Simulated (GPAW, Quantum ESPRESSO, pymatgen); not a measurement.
## PbSe (Clausthalite): is the PBE cell converged?

The experiment: a structure determination of PbSe (Clausthalite) (doi:10.1107/S0108270187091509, 1987; from the Crystallography Open Database) gives coordinates of symmetry Fm-3m and, in the standard setting, a = 6.1213 Å, at 298 K. Of 1 other database entry left by a screen for date, conditions and known doubts (one for each paper, copies merged, outliers from papers on other subjects dropped), 1 agrees within 0.3 % on the edges; its volume differs by +0.1 %. An edge of 6.124 Å at 300 K is reported in pmc:6486597. The calculations give a static lattice, without the thermal and zero-point expansion that the measured cell holds, so a cell somewhat smaller than measured can be the better one. Before PBE is judged against this, how far do numerical settings and the program move its result?

Program: Quantum ESPRESSO 7.5. Level of theory: plane-wave DFT, scalar-relativistic, without spin-orbit coupling; levels PBE, program as each step says. Results are calculated unless marked as measured.

Most raw output is cut from this account.

**1. The starting structure**

The structure is cubic, space group Fm-3m (No. 225). Conventional cell: a = 6.121 Å, b = 6.121 Å, c = 6.121 Å, α = 90.00°, β = 90.00°, γ = 90.00°. Nearest to Pb lie 6 Se at 3.06 Å. Se has 6 Pb at 3.06 Å nearest. Farther neighbours and most contacts between anions are not listed.

**2. PBE, the base run (Quantum ESPRESSO, GBRV 1.5 ultrasoft)**

The work starts with PBE at the base settings of this series. The cutoff is 544 eV.

The input, pw.in:

```
&control
  calculation = 'vc-relax'
  pseudo_dir = './'
  outdir = './tmp'
  disk_io = 'none'
  tstress = .true.
  tprnfor = .true.
  forc_conv_thr = 3.89e-04
  etot_conv_thr = 1.0e-4
  nstep = 60
/
&system
  ibrav = 0
  nat = 2
  ntyp = 2
  ecutwfc = 40
  ecutrho = 240
  occupations = 'smearing'
  smearing = 'fd'
  degauss = 0.00367
/
&electrons
  conv_thr = 1.0e-08
  mixing_beta = 0.4
  electron_maxstep = 120
/
&ions
/
&cell
  press_conv_thr = 0.15
/
ATOMIC_SPECIES
  Pb 207.200 pb_pbe_v1.uspp.F.UPF
  Se 78.971 se_pbe_v1.uspp.F.UPF
CELL_PARAMETERS angstrom
  0.00000000 3.06065000 3.06065000
  3.06065000 0.00000000 3.06065000
  3.06065000 3.06065000 0.00000000
ATOMIC_POSITIONS crystal
  Pb 0.00000000 0.00000000 0.00000000
  Se 0.50000000 0.50000000 0.50000000
K_POINTS automatic
  8 8 8 0 0 0
```

Launch:

```
> OMP_NUM_THREADS=1 mpirun -n 4 pw.x -nk 4 -in pw.in > pw.x.log
```

Wall time 43 s (4 MPI ranks of Arm Neoverse N1, shared host); peak memory 0.33 GiB; 2.9 min of CPU time.

Relaxation path:

```tsv
step	energy less that of the first step (eV)	largest force (eV/Å)	volume (Å³)
1	0.0000	0.0000	57.34
2	-0.0083	0.0000	58.02
3	-0.0144	0.0000	58.76
4	-0.0179	0.0000	59.90
5	-0.0179	0.0000	59.95
6	-0.0183	0.0000	59.95
```

```tsv
conventional cell, symmetrised	before	after	change
a (Å)	6.121	6.213	+1.5 %
b (Å)	6.121	6.213	+1.5 %
c (Å)	6.121	6.213	+1.5 %
volume (Å³/atom)	28.67	29.98	+4.5 %
```

The relaxed structure:

```xyz
2
Lattice="0.0000 3.1064 3.1064 3.1064 0.0000 3.1064 3.1064 3.1064 0.0000" Properties=species:S:1:pos:R:3 pbc="T T T"
Pb    0.0000    0.0000    0.0000
Se    3.1064    3.1064    3.1064
```

Quantum ESPRESSO ends a cell relaxation with one calculation on a basis chosen anew, whose energy isn't comparable with those of the walk. The program keeps the symmetry of the start, so no distortion to lower symmetry was tested.

Conventional cell: a = 6.2128 Å (+1.49 %); volume 29.975 Å³ an atom.

PBE: volume error +4.5 %.

**3. PBE, cutoff 735 eV**

This run takes the base input with another plane-wave cutoff, for wavefunctions and density alike. Stress converges more slowly with the basis than energy does, so cells feel a low cutoff first.

Changes to pw.in since step 2:

```diff
@@ -15,4 +15,4 @@
   ntyp = 2
-  ecutwfc = 40
-  ecutrho = 240
+  ecutwfc = 54
+  ecutrho = 324
   occupations = 'smearing'
```

Wall time 57 s (4 MPI ranks); peak memory 0.41 GiB; 3.8 min of CPU time.

Conventional cell: a = 6.2129 Å (+1.50 %); volume 29.977 Å³ an atom.

PBE, cutoff 735 eV: volume error +4.6 %, against +4.5 % for PBE; the edges move by 0.00 % at most.

**4. PBE, k-mesh 6×6×6**

This run takes the base input with another k-mesh, to see whether the cell has converged in Brillouin-zone sampling.

Changes to pw.in since step 3:

```diff
@@ -15,4 +15,4 @@
   ntyp = 2
-  ecutwfc = 54
-  ecutrho = 324
+  ecutwfc = 40
+  ecutrho = 240
   occupations = 'smearing'
@@ -42,2 +42,2 @@
 K_POINTS automatic
-  8 8 8 0 0 0
+  6 6 6 0 0 0
```

Run time: 28 s. Hardware: 4 MPI ranks; peak memory 0.32 GiB; 1.9 min of CPU time.

Conventional cell: a = 6.2112 Å (+1.47 %); volume 29.953 Å³ an atom.

PBE, k-mesh 6×6×6: volume error +4.5 %, against +4.5 % for PBE; the edges move by 0.02 % at most.

**5. PBE, cutoff 408 eV**

Changes to pw.in since step 4:

```diff
@@ -15,4 +15,4 @@
   ntyp = 2
-  ecutwfc = 40
-  ecutrho = 240
+  ecutwfc = 30
+  ecutrho = 180
   occupations = 'smearing'
@@ -42,2 +42,2 @@
 K_POINTS automatic
-  6 6 6 0 0 0
+  8 8 8 0 0 0
```

The job ended after 25 s (4 MPI ranks; peak memory 0.27 GiB).

Conventional cell: a = 6.2157 Å (+1.54 %); volume 30.018 Å³ an atom.

PBE, cutoff 408 eV: volume error +4.7 %, against +4.5 % for PBE; the edges move by 0.05 % at most.

**6. PBE, k-mesh 10×10×10**

Changes to pw.in since step 5:

```diff
@@ -15,4 +15,4 @@
   ntyp = 2
-  ecutwfc = 30
-  ecutrho = 180
+  ecutwfc = 40
+  ecutrho = 240
   occupations = 'smearing'
@@ -42,2 +42,2 @@
 K_POINTS automatic
-  8 8 8 0 0 0
+  10 10 10 0 0 0
```

Wall time 57 s (4 MPI ranks); peak memory 0.34 GiB; 3.8 min of CPU time.

Conventional cell: a = 6.2132 Å (+1.50 %); volume 29.982 Å³ an atom.

PBE, k-mesh 10×10×10: volume error +4.6 %, against +4.5 % for PBE; the edges move by 0.01 % at most.

**7. PBE (GPAW)**

Another program, GPAW, with other potentials tests how much of the PBE result belongs to the implementation.

An ASE script drives it: GPAW 26.7.0, plane waves to 700 eV, k-mesh 8×8×8, Fermi–Dirac 0.05 eV, symmetry fixed, BFGS on atoms and cell to 0.01 eV/Å.

Launch:

```
> OMP_NUM_THREADS=1 mpirun -n 4 gpaw python run.py > run.log
```

Conventional cell: a = 6.2097 Å (+1.44 %); volume 29.931 Å³ an atom.

PBE (GPAW): volume error +4.4 %, against +4.5 % for PBE; the edges move by 0.05 % at most.

**8. All runs together**

```tsv
run	Δa (%)	ΔV (%)	wall time
PBE	+1.49	+4.5	43 s
PBE, cutoff 735 eV	+1.50	+4.6	57 s
PBE, k-mesh 6×6×6	+1.47	+4.5	28 s
PBE, cutoff 408 eV	+1.54	+4.7	25 s
PBE, k-mesh 10×10×10	+1.50	+4.6	57 s
PBE (GPAW)	+1.44	+4.4	–
```

Quantum ESPRESSO times are on 4 MPI ranks of Arm Neoverse N1, shared host.

**9. Outcome**

```yaml
measured_volume: 28.671 Å³ an atom
pbe_base_settings: 29.975 Å³ an atom (+4.5 %)
range_over_the_runs_of_the_table: +4.4 to +4.7 %
```

**Reading.** Among the runs of the table, settings and programs move the PBE volume by 0.2 points at most (PBE (GPAW)) and single edges by 0.05 %, against a volume error of +4.5 % in the base run. A denser mesh and a higher cutoff move no edge by more than 0.01 %. Across programs and their potentials the volume differs by -0.2 points (PBE (GPAW)); their own cutoffs and meshes weren't tested, so this compares set-ups and not programs. Thermal and zero-point motion add to the measured volume, from a few tenths of a percent in stiff or open networks to a few percent in soft salts, soft metals and crystals of the lightest elements. A static lattice lacks it, so the fair target lies below the measured volume, by an amount that wasn't calculated. No run shown here has spin-orbit coupling, which can matter for elements this heavy. The series held 12 more runs that this account leaves out, of which 2 used unsound settings on purpose. Their results may lie outside the ranges given here.

[Logs are printed without paths, hosts, clocks, repeated set-up lines and the standing remarks that a program may print on its own settings, such as how far it seeks lower states.]

[Hosts, paths, dates, database ids (printed as entryN), source tags and the programs' standing remarks are cut or masked in the printed files.]

[Quantum ESPRESSO's closing line is left out.]
